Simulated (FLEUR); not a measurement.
# Collinear magnetic orders of GdS with FLEUR, part 3 of 3

Does GdS prefer parallel or opposed moments?

FLEUR MaX-R8.1; PBE with U = 6 eV on Gd f; all-electron FLAPW, Dirac cores, scalar-relativistic bands.

So far, largest spin moment in the muffin-tin sphere (μB): step 2 (run 1 (ferro +)) 7.14; step 3 (run 2 (antiferro q=(0,0,1/2) +-)) 7.16; step 4 (order 3, typed as antiferro q=(0,1/2,1/2) +-) 7.11.

## Step 5: Run 4 (no spin polarisation)

A spinless run shows what the cell costs with no moments; under a U that can hold a penalty on part-filled orbitals beside the lost exchange.

The k list default-1 (kpts.xml, not shown) is a Γ-centred 8×8×8 mesh.

inp.xml

```
<?xml version="1.0" encoding="UTF-8" standalone="no"?>
<fleurInput fleurInputVersion="0.39">
   <comment>
      GdS
   </comment>
   <calculationSetup>
      <cutoffs Kmax="3.69" Gmax="11.1" GmaxXC="11.1" numbands="0"/>
      <scfLoop itmax="120" minDistance="0.0001" maxIterBroyd="15" imix="Anderson" alpha="0.05" precondParam="0.0" spinf="2.0" sdNocoIR="T"/>
      <coreElectrons ctail="T" frcor="F" kcrel="0" coretail_lmax="0"/>
      <xcFunctional name="pbe" relativisticCorrections="F"/>
      <magnetism jspins="1"/>
      <soc l_soc="F" theta="0.0" phi="0.0" spav="F"/>
      <expertModes spex="0" secvar="F"/>
      <geometryOptimization l_f="F" forcealpha="1.0" forcemix="BFGS" epsdisp="0.00001" epsforce="0.00001"/>
      <ldaU l_linMix="F" mixParam="0.05" spinf="1.0"/>
   </calculationSetup>
   <cell>
      <bzIntegration valenceElectrons="24.0" mode="hist" fermiSmearingEnergy="0.00183747">
         <kPointListSelection listName="default-1"/>
         <xi:include xmlns:xi="http://www.w3.org/2001/XInclude" href="kpts.xml"> </xi:include>
      </bzIntegration>
      <xi:include xmlns:xi="http://www.w3.org/2001/XInclude" href="sym.xml"> </xi:include>
      <bulkLattice scale="1.0">
         <bravaisMatrix>
            <row-1>    0.0000000000000000     5.2829153233779733     5.2829153233779733</row-1>
            <row-2>    5.2829153233779733     0.0000000000000000     5.2829153233779733</row-2>
            <row-3>    5.2829153233779733     5.2829153233779733     0.0000000000000000</row-3>
         </bravaisMatrix>
      </bulkLattice>
   </cell>
   <atomSpecies>
      <species name="Gadolinium (Gd)" element="Gd" atomicNumber="64">
         <mtSphere radius="2.8" gridPoints="925" logIncrement="0.014"/>
         <atomicCutoffs lmax="10" lnonsphr="8"/>
         <electronConfig flipSpins="F">
            <coreConfig>(1s1/2) (2s1/2) (2p1/2) (2p3/2) (3s1/2) (3p1/2) (3p3/2) (4s1/2) (3d3/2) (3d5/2) (4p1/2) (4p3/2) (4d3/2) (4d5/2)</coreConfig>
            <valenceConfig>(5s1/2) (5p1/2) (5p3/2) (6s1/2) (4f5/2) (4f7/2) (5d3/2) (5d5/2)</valenceConfig>
            <stateOccupation state="(4f5/2)" spinUp="1.500000" spinDown="1.500000"/>
            <stateOccupation state="(4f7/2)" spinUp="2.000000" spinDown="2.000000"/>
            <stateOccupation state="(5d3/2)" spinUp="0.200000" spinDown="0.200000"/>
            <stateOccupation state="(5d5/2)" spinUp="0.300000" spinDown="0.300000"/>
         </electronConfig>
         <energyParameters s="6" p="6" d="5" f="4"/>
         <ldaU l="3" U="6.0" J="0.0" l_amf="F"/>
         <lo type="SCLO" l="0" n="5" eDeriv="0"/>
         <lo type="SCLO" l="1" n="5" eDeriv="0"/>
      </species>
      <species name="Sulfur (S)" element="S" atomicNumber="16">
         <mtSphere radius="2.03" gridPoints="671" logIncrement="0.017"/>
         <atomicCutoffs lmax="8" lnonsphr="6"/>
         <electronConfig flipSpins="F">
            <coreConfig>(1s1/2) (2s1/2) (2p1/2) (2p3/2)</coreConfig>
            <valenceConfig>(3s1/2) (3p1/2) (3p3/2)</valenceConfig>
            <stateOccupation state="(3p1/2)" spinUp="0.666667" spinDown="0.666667"/>
            <stateOccupation state="(3p3/2)" spinUp="1.333333" spinDown="1.333333"/>
         </electronConfig>
         <energyParameters s="3" p="3" d="3" f="4"/>
      </species>
   </atomSpecies>
   <atomGroups>
      <atomGroup species="Gadolinium (Gd)">
         <relPos label="                   1">.0000000000 .0000000000 .0000000000</relPos>
         <force calculate="T" relaxXYZ="TTT"/>
      </atomGroup>
      <atomGroup species="Sulfur (S)">
         <relPos label="                   2">1.000/2.000 1.000/2.000 1.000/2.000</relPos>
         <force calculate="T" relaxXYZ="TTT"/>
      </atomGroup>
   </atomGroups>
   <output dos="F" band="F" slice="F">
      <bandDOS minEnergy="-.5*Htr" maxEnergy="0.5*Htr" sigma="0.015" storeEVData="T"/>
      <plotting iplot="0" polar="F">
         <plot TwoD="T" vec1="  1.0  0.0  0.0" vec2="  0.0  1.0  0.0" vec3="  0.0  0.0  1.0" zero="  0.0  0.0  0.0" file="plot"/>
      </plotting>
      <moessbauerParams electricFieldGradient="F" isomerShift="F" coreHyperfine="F" valenceHyperfine="F"/>
   </output>
</fleurInput>
```

crystal.txt

```
GdS
&input film=F cartesian=F /
0.00000000000  2.79559839630  2.79559839630
2.79559839630  0.00000000000  2.79559839630
2.79559839630  2.79559839630  0.00000000000
1.8897261246
1.0 1.0 1.0

2
64 0.00000000000  0.00000000000  0.00000000000
16 0.50000000000  0.50000000000  0.50000000000

&kpt div1=8 div2=8 div3=8 gamma=T /
```

The run is started by

```bash
> OMP_NUM_THREADS=1 inpgen -f crystal.txt > inpgen.log  # inp.xml is then edited as shown
> OMP_NUM_THREADS=1 mpirun -n 4 fleur_MPI > fleur.log
```

Log:

```text
[banner, memory and clock lines left out]
Welcome to FLEUR        (www.flapw.de)
      MaX-Release 8.1          (www.max-centre.eu)

 ========== k-point set info ==========
 Selected k-point list: default-1
 k-point list type: mesh
 0 x 0 x 0
 Number of k points: 32

 [... set-up left out ...]
 no density matrix found ... skipping LDA+U
 Reset of history
 Iteration:     1   Distance:      27.51720070 me/bohr^3
 Iteration:     2   Distance:      63.82580390 me/bohr^3
 Iteration:     3   Distance:      66.97488859 me/bohr^3
 Iteration:     4   Distance:      60.68578825 me/bohr^3
[...]
<sumOfEigenvalues value="    -7157.0372880773">
               <coreElectrons value="-7155.5848145382"/>
               <valenceElectrons value="-1.4524735391"/>
            </sumOfEigenvalues>
         [... left out ...]
            <freeEnergy value="-11679.3078522650"/>
            <extrapolationTo0K value="-11679.3025072089"/>
         </totalEnergy>
         [... left out ...]
         <ldaUDensityMatrixConvergence>
            <distance spin="1" distance="0.000003"/>
         </ldaUDensityMatrixConvergence>
         <densityConvergence units="me/bohr^3">
            <chargeDensity spin="1" distance="0.0000494684"/>
         </densityConvergence>
      </iteration>
```

Run time: 34 s. Hardware: 4 MPI ranks of Intel Xeon Platinum 8488C (Sapphire Rapids), shared host; peak memory 0.24 GiB; 2.2 min of CPU time.

This step gave:

```yaml
free_energy: -317810.1571 eV
program_s_band_gap_on_this_mesh_in_a_metal_only_a_level_spacing: 0.004339 eV
final_state: non-magnetic (no spin polarisation)
```

It lies 16025 meV a seeded atom over the first start.

## Step 6: The states side by side

Free energies are divided by the number of seeded atoms, so that cells of unlike size compare. Wavevectors q in the names are fractions of the primitive cell's reciprocal vectors.

Orders:

| start | final state | typed order kept | energy over the lowest (meV a seeded atom) | largest sphere moment (μB) | net moment (μB a primitive cell) | mesh matched | CPU time (s) |
| --- | --- | --- | --- | --- | --- | --- | --- |
| ferro + | ferromagnetic | yes | 17.03 | 7.137 | 7.249 | yes | 56.19 |
| antiferro q=(0,0,1/2) +- | antiferromagnetic | yes | 0 | 7.16 | 0 | yes | 358.9 |
| antiferro q=(0,1/2,1/2) +- | antiferromagnetic | yes | 17.45 | 7.109 | 0 | yes | 400.4 |
| no spin polarisation | non-magnetic | - | 16042 | 0 | 0 | yes | 134.4 |

## Step 7: Results

```
lowest state found                                                       : antiferromagnetic (typed antiferro q=(0,0,1/2) +-)
largest site spin moment                                                 : 7.16 μB
next finished state                                                      : ferromagnetic, 17.0 meV a seeded atom higher
spinless run over the lowest (under a U no clean measure of the moments) : 16042 meV a seeded atom
```

The lowest state found is antiferromagnetic, reached from the start antiferro q=(0,0,1/2) +-, with moments up to 7.16 μB. The next finished state costs 17 meV a seeded atom. Under a U a spinless run can be left with part-filled orbitals, which the U penalises, or fall into a low-spin state, so its energy is no clean measure of what the moments gain. Only 4 starts were tried; other patterns of signs, canted and longer-period orders were not. The f shell is half filled, so the spin-only picture is fair.

[Logs and program files are shortened in this print: banners, set-up blocks, solver, clock and traceback lines can be left out without a mark of their own.]

[Logs are printed without paths, hosts, clocks, repeated set-up lines and the standing remarks that a program may print on its own settings, such as how far it seeks lower states.]

[Hosts, paths, dates, database ids (printed as entryN), source tags and the programs' standing remarks are cut or masked in the printed files.]

[Where a cell is said to come from a database of computed structures, the database is the Materials Project.]
